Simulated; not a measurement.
## Electron–phonon scattering in YbAs (Fm-3m)

Aim: how strongly do electrons couple to phonons in YbAs (Fm-3m), and what resistivity does that give?

Main program and level: unnamed code; DFT PBE, scalar-relativistic, plane waves, PAW; PAW set soft_1.

Experimental background.

For YbAs (earlier literature measurement), “Thermal Properties of Heavy Fermion Compound YbP” (2001, arxiv:cond-mat/0107085) quotes earlier work: Sommerfeld coefficient γ (electronic specific heat coefficient) 270 mJ/(mol K²).

Most raw output is cut from this account.

## (1) The starting structure

The structure is cubic, space group Fm-3m (No. 225). The conventional cell has a = 5.698 Å, b = 5.698 Å, c = 5.698 Å, α = 90.00°, β = 90.00°, γ = 90.00°. Yb has 6 As at 2.85 Å nearest. Nearest to As lie 6 Yb at 2.85 Å. Farther neighbours are not listed.

## (2) Quick single point

One cheap point first: pressure, gap and cost.

File input.yaml:

```yaml
crystal:
  lattice:
    - [0.0, 2.849, 2.849]
    - [2.849, 0.0, 2.849]
    - [2.849, 2.849, 0.0]
  atoms:
    - { symbol: Yb, position: [0.0, 0.0, 0.0] }
    - { symbol: As, position: [0.5, 0.5, 0.5] }
kpoints:
  mp_grid: { grid: [6, 6, 6] }
hamiltonian:
  xc: pbe
  pseudopotentials: { kind: paw, paw: { folder: soft_1 } }
scf:
  occupations: { method: gaussian, width: 0.1 }
output:
  forces: true
  stress: true
  eigenvalues: true
```

On the command line:

```bash
$ dft run input.yaml --threads 16 --pin off --max-ram 92160MiB --backend cuda --events-out ev --progress --plain --runs-dir out --max-vram 78GiB
```

Run time: 0.81 s. Hardware: 1 × NVIDIA GB200 with 16 threads of Arm Neoverse V2, shared host; peak memory 1.1 GiB.

This step gave:

```yaml
pressure: 3.540 GPa
volume_per_atom: 23.12 Å³/atom
metallic_on_mesh: yes
gap_on_the_k_mesh: 0 eV
```

The start is at 3.5 GPa on this mesh and has no gap.

## (3) Relaxation

Lattice constant and positions set the bands and the force constants, so the cell is relaxed first.

input.yaml: that of step 2 with these lines changed.

```diff
@@ -9,3 +9,3 @@
 kpoints:
-  mp_grid: { grid: [6, 6, 6] }
+  mp_grid: { grid: [10, 10, 10] }
 hamiltonian:
@@ -19 +19,6 @@
   eigenvalues: true
+relax:
+  adjacent_minimum: "off"
+  f_tol: 0.005
+  max_steps: 80
+  cell: { stress_tol: 0.05 }
```

The job ended after 3.6 s (1 × NVIDIA GB200 with 16 threads; peak memory 1.1 GiB).

Step by step:

| step | energy less that of the first step (eV) | largest force component (eV/Å) | pressure (GPa) | volume (Å³) |
| --- | --- | --- | --- | --- |
| 1 | 0.0000 | 0.0000 | 3.64 | 46.25 |
| 2 | -0.0155 | 0.0000 | -2.03 | 50.83 |
| 3 | -0.0283 | 0.0000 | -0.19 | 49.09 |
| 4 | -0.0284 | 0.0000 | 0.01 | 48.92 |
| 5* | -0.0290 | 0.0000 | 0.01 | 48.92 |

Relaxation steps marked * repeat the geometry before them on a plane-wave basis chosen anew for their cell, so energy and pressure can jump there.

Forces are held to the 48 operations that the run works with; a distortion that breaks them can't arise in this run.

| conventional cell, symmetrised | before | after | change |
| --- | --- | --- | --- |
| a (Å) | 5.698 | 5.806 | +1.9 % |
| b (Å) | 5.698 | 5.806 | +1.9 % |
| c (Å) | 5.698 | 5.806 | +1.9 % |
| volume (Å³/atom) | 23.12 | 24.46 | +5.8 % |

The relaxed structure:

```
Yb As
1.0
     0.00000    2.90276    2.90276
     2.90276    0.00000    2.90276
     2.90276    2.90276    0.00000
Yb As
1 1
Direct
  0.00000 0.00000 0.00000
  0.50000 0.50000 0.50000
```

Numbers from this step:

```
pressure        : 0.01289 GPa
volume per atom : 24.46 Å³/atom
```

The largest force is now zero by symmetry and the largest stress component 0.013 GPa, small enough for phonons.

## (4) Electron–phonon run: q 2×2×2, k 6×6×6, scattering 12×12×12

Phonons, couplings and the Boltzmann equation in one run.

File input.yaml:

```yaml
crystal:
  lattice:
    - [0.0, 2.9027592354, 2.9027592354]
    - [2.9027592354, 0.0, 2.9027592354]
    - [2.9027592354, 2.9027592354, 0.0]
  atoms:
    - { symbol: Yb, position: [0.0, 0.0, 0.0] }
    - { symbol: As, position: [0.5, 0.5, 0.5] }
kpoints:
  mp_grid: { grid: [6, 6, 6] }
hamiltonian:
  xc: pbe
  pseudopotentials: { kind: paw, paw: { folder: soft_1 } }
scf:
  occupations: { method: methfessel_paxton, width: 0.2 }
output:
  eigenvalues: true
phonons:
  method: dfpt
  qmesh: [2, 2, 2]
  temperatures: { t_max: 1000, t_step: 50 }
  qpath:
    path:
      - [[0.0, 0.0, 0.0], [0.5, 0.0, 0.5], [0.625, 0.25, 0.625]]
      - [[0.375, 0.375, 0.75], [0.0, 0.0, 0.0], [0.5, 0.5, 0.5], [0.5, 0.25, 0.75], [0.5, 0.0, 0.5]]
    npoints: 6
  electrical_resistivity:
    mesh: [12, 12, 12]
    temperatures: [20.0, 50.0, 80.0, 100.0, 150.0, 200.0, 273.0, 300.0, 400.0, 500.0, 600.0, 800.0]
  superconductivity: { mesh: [12, 12, 12] }
```

Run time: 32 s. Hardware: 1 × NVIDIA GB200 with 16 threads; peak memory 2.8 GiB.

This step gave:

| Item | Value |
| --- | --- |
| zero-point energy | 0.04239 eV/cell |
| share of imaginary modes in the plain interpolation between solved wavevectors | 0 |
| highest frequency, solved or plainly interpolated | 166.2 cm⁻¹ |
| Debye temperature (second moment) | 224 K |
| resistivity at 300 K | 12.55 μΩ cm |
| coupling constant λ | 0.1601 |
| density of states at the Fermi level | 1.772 states/eV a spin and cell |
| log mean phonon energy ħω_log | 12.89 meV |
| transport coupling constant λ_tr | 0.1861, 0.1861, 0.1861 (xx, yy, zz) |
| Drude plasma energy | 3.998, 3.998, 3.998 eV (xx, yy, zz) |
| resistivity times mean free path | 9.355, 9.355, 9.355 × 10⁻¹⁶ Ω m² (xx, yy, zz) |
| second-moment phonon energy ħω₂ | 15.10 meV |
| coupling λ by branch | 0.0291, 0.0237, 0.02, 0.0379, 0.0281, 0.0214 (branches by rank of frequency) |

Some points of the scattering mesh along the symmetry lines, up to three branches each (those of largest λ), at most 39 rows; the frequencies are those of the scattering step, which can differ from the solved and plainly interpolated ones; single rows converge slowly. Mode couplings:

| q1 | q2 | q3 | branch | ħω (meV) | λ_q | half width (meV) |
| --- | --- | --- | --- | --- | --- | --- |
| 0.1667 | 0 | 0.1667 | 1 | 3.56 | 0.0652 | 0.00461 |
| 0.1667 | 0 | 0.1667 | 2 | 3.56 | 0.0652 | 0.00461 |
| 0.1667 | 0 | 0.1667 | 4 | 18.54 | 0.0682 | 0.13 |
| 0.4167 | 0 | 0.4167 | 1 | 7.21 | 0.0506 | 0.0146 |
| 0.4167 | 0 | 0.4167 | 2 | 7.21 | 0.0506 | 0.0146 |
| 0.4167 | 0 | 0.4167 | 4 | 19.93 | 0.0323 | 0.0715 |
| 0.5833 | 0.1667 | 0.5833 | 1 | 8.4 | 0.0427 | 0.0168 |
| 0.5833 | 0.1667 | 0.5833 | 2 | 9.01 | 0.0453 | 0.0205 |
| 0.5833 | 0.1667 | 0.5833 | 5 | 19.61 | 0.036 | 0.077 |
| 0.25 | 0.25 | 0.25 | 4 | 18.66 | 0.0209 | 0.0405 |
| 0.25 | 0.25 | 0.25 | 5 | 18.66 | 0.0209 | 0.0405 |
| 0.25 | 0.25 | 0.25 | 6 | 19.4 | 0.032 | 0.067 |
| 0.4167 | 0.4167 | 0.4167 | 4 | 16.94 | 0.0144 | 0.023 |
| 0.4167 | 0.4167 | 0.4167 | 5 | 16.94 | 0.0144 | 0.023 |
| 0.4167 | 0.4167 | 0.4167 | 6 | 18.36 | 0.0338 | 0.0634 |
| 0.5 | 0.4167 | 0.5833 | 3 | 12.88 | 0.0229 | 0.0211 |
| 0.5 | 0.4167 | 0.5833 | 4 | 16.91 | 0.029 | 0.0462 |
| 0.5 | 0.4167 | 0.5833 | 6 | 18.58 | 0.0289 | 0.0556 |
| 0.5 | 0.1667 | 0.6667 | 1 | 8.23 | 0.048 | 0.0181 |
| 0.5 | 0.1667 | 0.6667 | 2 | 9.65 | 0.0316 | 0.0164 |
| 0.5 | 0.1667 | 0.6667 | 4 | 18.27 | 0.0555 | 0.103 |
| 0.5 | 0 | 0.5 | 1 | 7.49 | 0.0508 | 0.0159 |
| 0.5 | 0 | 0.5 | 2 | 7.49 | 0.0508 | 0.0159 |
| 0.5 | 0 | 0.5 | 4 | 19.97 | 0.0331 | 0.0734 |

By its own test the run is not converged in the mesh. λ = 0.160 and 12.6 μΩ cm at 300 K. The run's own test puts 22 % between its two finest meshes on the component of the resistivity at 300 K that moves most, so it is not converged. By the run's own test λ moves by 27 % between its two finest scattering meshes.

## (5) Coupling and resistivity: q 3×3×3, k 9×9×9, scattering 12×12×12

The next rung changes the q mesh, which sets the reach of the force constants and couplings; the k mesh of the density and its response.

input.yaml: that of step 4 with these lines changed.

```diff
@@ -9,3 +9,3 @@
 kpoints:
-  mp_grid: { grid: [6, 6, 6] }
+  mp_grid: { grid: [9, 9, 9] }
 hamiltonian:
@@ -19,3 +19,3 @@
   method: dfpt
-  qmesh: [2, 2, 2]
+  qmesh: [3, 3, 3]
   temperatures: { t_max: 1000, t_step: 50 }
```

Run time: 36 s. Hardware: 1 × NVIDIA GB200 with 16 threads; peak memory 3.1 GiB; 5.3 min of CPU time.

Numbers from this step:

```yaml
zero_point_energy: 0.04195 eV/cell
highest_frequency_solved_or_plainly_interpolated: 165 cm⁻¹
debye_temperature_second_moment: 222 K
resistivity_at_300_k: 12.6 μΩ cm
coupling_constant_lambda: 0.1639
density_of_states_at_the_fermi_level: 1.743 states/eV a spin and cell
transport_coupling_constant_lambda_tr: 0.19, 0.19, 0.19 (xx, yy, zz)
drude_plasma_energy: 4.027, 4.027, 4.027 eV (xx, yy, zz)
resistivity_times_mean_free_path: 9.359, 9.359, 9.359 × 10⁻¹⁶ Ω m² (xx, yy, zz)
second_moment_phonon_energy_omega: 14.91 meV
coupling_lambda_by_branch: 0.0294, 0.0245, 0.0204, 0.0398, 0.0288, 0.0212 (branches by rank of frequency)
```

The Eliashberg function α²F has structure finer than the step of the table below, so its rows give means over 0.5 meV, whole bins alone (the curve runs from 0.08 to 20.4 meV). Peaks (meV: height): α²F 8.55: 0.0662, 16.70: 0.270, 19.74: 0.543; α²F tr 12.23: 0.0894, 16.70: 0.386, 17.50: 0.343, 19.74: 0.510.

Table of Eliashberg function α²F by phonon energy; means over each step:

| phonon energy (meV) | α²F | α²F tr |
| --- | --- | --- |
| 1.0 | 5.1e-6 | 0 |
| 1.5 | 9.6e-5 | 0 |
| 2.0 | 2.6e-4 | 7.6e-5 |
| 2.5 | 0.00115 | 3.8e-4 |
| 3.0 | 0.00180 | 7.8e-4 |
| 3.5 | 0.00269 | 0.00156 |
| 4.0 | 0.00425 | 0.00334 |
| 4.5 | 0.00527 | 0.00464 |
| 5.0 | 0.00695 | 0.00650 |
| 5.5 | 0.00838 | 0.00778 |
| 6.0 | 0.0115 | 0.0106 |
| 6.5 | 0.0170 | 0.0150 |
| 7.0 | 0.0326 | 0.0278 |
| 7.5 | 0.0447 | 0.0394 |
| 8.0 | 0.0463 | 0.0446 |
| 8.5 | 0.0577 | 0.0607 |
| 9.0 | 0.0534 | 0.0606 |
| 9.5 | 0.0544 | 0.0651 |
| 10.0 | 0.0537 | 0.0636 |
| 10.5 | 0.0507 | 0.0613 |
| 11.0 | 0.0471 | 0.0594 |
| 11.5 | 0.0377 | 0.0459 |
| 12.0 | 0.0606 | 0.0815 |
| 12.5 | 0.0437 | 0.0641 |
| 13.0 | 0.0157 | 0.0256 |
| 13.5 | 0.00251 | 0.00450 |
| 14.0 | 3.7e-5 | 6.7e-5 |
| 14.5 | 0 | 0 |
| 15.0 | 0 | 0 |
| 15.5 | 0 | 0 |
| 16.0 | 3.1e-4 | 4.6e-4 |
| 16.5 | 0.102 | 0.147 |
| 17.0 | 0.209 | 0.294 |
| 17.5 | 0.227 | 0.306 |
| 18.0 | 0.202 | 0.262 |
| 18.5 | 0.197 | 0.247 |
| 19.0 | 0.217 | 0.247 |
| 19.5 | 0.353 | 0.351 |
| 20.0 | 0.133 | 0.127 |

By its own test the run is not converged in the mesh. λ = 0.164 and 12.6 μΩ cm at 300 K, against 0.160 and 12.6 in the run with q 2×2×2, k 6×6×6, scattering 12×12×12 (+2.4 % and +0.4 %). By the run's own test λ moves by 28 % between its two finest scattering meshes.

## (6) Electron–phonon run: q 4×4×4, k 12×12×12, scattering 16×16×16

The next rung changes the q mesh, which sets the reach of the force constants and couplings; the k mesh of the density and its response; the scattering mesh, which samples the Fermi surface.

input.yaml, the sections that differ from step 5:

```yaml
kpoints:
  mp_grid: { grid: [12, 12, 12] }
phonons:
  method: dfpt
  qmesh: [4, 4, 4]
  temperatures: { t_max: 1000, t_step: 50 }
  qpath:
    path:
      - [[0.0, 0.0, 0.0], [0.5, 0.0, 0.5], [0.625, 0.25, 0.625]]
      - [[0.375, 0.375, 0.75], [0.0, 0.0, 0.0], [0.5, 0.5, 0.5], [0.5, 0.25, 0.75], [0.5, 0.0, 0.5]]
    npoints: 6
  electrical_resistivity:
    mesh: [16, 16, 16]
    temperatures: [20.0, 50.0, 80.0, 100.0, 150.0, 200.0, 273.0, 300.0, 400.0, 500.0, 600.0, 800.0]
  superconductivity: { mesh: [16, 16, 16] }
# crystal, hamiltonian, scf, output: as in step 5
```

It took 65 s on 1 × NVIDIA GB200 with 16 threads; peak memory 7.3 GiB.

Numbers from this step:

| Quantity | Value |
| --- | --- |
| zero-point energy | 0.04186 eV/cell |
| highest frequency, solved or plainly interpolated | 165.1 cm⁻¹ |
| resistivity at 300 K | 12.49 μΩ cm |
| coupling constant λ | 0.1642 |
| density of states at the Fermi level | 1.703 states/eV a spin and cell |
| log mean phonon energy ħω_log | 12.36 meV |
| transport coupling constant λ_tr | 0.1858, 0.1858, 0.1858 (xx, yy, zz) |
| Drude plasma energy | 3.992, 3.992, 3.992 eV (xx, yy, zz) |
| resistivity times mean free path | 9.459, 9.459, 9.459 × 10⁻¹⁶ Ω m² (xx, yy, zz) |
| second-moment phonon energy ħω₂ | 14.70 meV |
| coupling λ by branch | 0.0308, 0.0248, 0.0204, 0.0402, 0.0278, 0.0203 (branches by rank of frequency) |

By its own test the run is not converged in the mesh. λ = 0.164 and 12.5 μΩ cm at 300 K, against 0.164 and 12.6 in the run with q 3×3×3, k 9×9×9, scattering 12×12×12 (+0.2 % and -0.9 %). By the run's own test λ moves by 20 % between its two finest scattering meshes.

## (7) Coupling and resistivity: q 4×4×4, k 16×16×16, scattering 24×24×24

The next rung changes the k mesh of the density and its response; the scattering mesh, which samples the Fermi surface.

input.yaml: that of step 6 with these lines changed.

```diff
@@ -9,3 +9,3 @@
 kpoints:
-  mp_grid: { grid: [12, 12, 12] }
+  mp_grid: { grid: [16, 16, 16] }
 hamiltonian:
@@ -27,4 +27,4 @@
   electrical_resistivity:
-    mesh: [16, 16, 16]
+    mesh: [24, 24, 24]
     temperatures: [20.0, 50.0, 80.0, 100.0, 150.0, 200.0, 273.0, 300.0, 400.0, 500.0, 600.0, 800.0]
-  superconductivity: { mesh: [16, 16, 16] }
+  superconductivity: { mesh: [24, 24, 24] }
```

Wall time 2.4 min (1 × NVIDIA GB200 with 16 threads); peak memory 39 GiB; 26 min of CPU time.

Numbers from this step:

* zero-point energy: 0.04190 eV/cell
* highest frequency, solved or plainly interpolated: 165.2 cm⁻¹
* resistivity at 300 K: 12.26 μΩ cm
* coupling constant λ: 0.1649
* density of states at the Fermi level: 1.732 states/eV a spin and cell
* transport coupling constant λ_tr: 0.1797, 0.1797, 0.1797 (xx, yy, zz)
* Drude plasma energy: 4.001, 4.001, 4.001 eV (xx, yy, zz)
* resistivity times mean free path: 9.252, 9.252, 9.252 × 10⁻¹⁶ Ω m² (xx, yy, zz)
* coupling λ by branch: 0.0314, 0.0246, 0.0205, 0.0406, 0.0277, 0.0201 (branches by rank of frequency)

Solved on the 4×4×4 mesh alone; all other wavevectors are interpolated. Phonon branches along the path, in cm⁻¹:

| point | branch 1 | branch 2 | branch 3 | branch 4 | branch 5 | branch 6 |
| --- | --- | --- | --- | --- | --- | --- |
| Γ | 0 | 0 | 0 | 160 | 160 | 160 |
| halfway | 40 | 40 | 97 | 138 | 160 | 160 |
| X | 58 | 58 | 82 | 160 | 160 | 165 |
| halfway | 63 | 66 | 80 | 156 | 157 | 165 |
| U | 73 | 76 | 82 | 148 | 149 | 163 |
| jump to K | 73 | 76 | 82 | 148 | 149 | 163 |
| halfway | 44 | 76 | 92 | 137 | 146 | 160 |
| Γ | 0 | 0 | 0 | 160 | 160 | 160 |
| halfway | 58 | 58 | 74 | 149 | 149 | 154 |
| L | 90 | 90 | 111 | 133 | 133 | 145 |
| halfway | 79 | 82 | 100 | 133 | 150 | 153 |
| W | 70 | 70 | 96 | 129 | 161 | 161 |
| halfway | 62 | 75 | 79 | 148 | 160 | 164 |
| X | 58 | 58 | 82 | 160 | 160 | 165 |

By its own test the run is not converged in the mesh. λ = 0.165 and 12.3 μΩ cm at 300 K, against 0.164 and 12.5 in the run with q 4×4×4, k 12×12×12, scattering 16×16×16 (+0.4 % and -1.8 %).

## (8) Cost and result by level

Times are for 1 × NVIDIA GB200 with 16 threads of Arm Neoverse V2, shared host. Results by setting:

| no. | run | resistivity at 300 K (μΩ cm) | coupling constant λ | log mean phonon energy ħω_log (meV) | time | memory (GiB) |
| --- | --- | --- | --- | --- | --- | --- |
| 1 | q 2×2×2, k 6×6×6, scattering 12×12×12 | 12.55 | 0.1601 | 12.89 | 32 s | 2.8 |
| 2 | q 3×3×3, k 9×9×9, scattering 12×12×12 | 12.6 | 0.1639 | 12.89 | 36 s | 3.1 |
| 3 | q 4×4×4, k 12×12×12, scattering 16×16×16 | 12.49 | 0.1642 | 12.36 | 65 s | 7.3 |
| 4 | q 4×4×4, k 16×16×16, scattering 24×24×24 | 12.26 | 0.1649 | 12.36 | 2.4 min | 39 |

[end of part 1 of 2]

[Logs are printed without paths, hosts, clocks, repeated set-up lines and the standing remarks that a program may print on its own settings, such as how far it seeks lower states.]

[Hosts, paths, dates, database ids (printed as entryN), source tags and the programs' standing remarks are cut or masked in the printed files.]
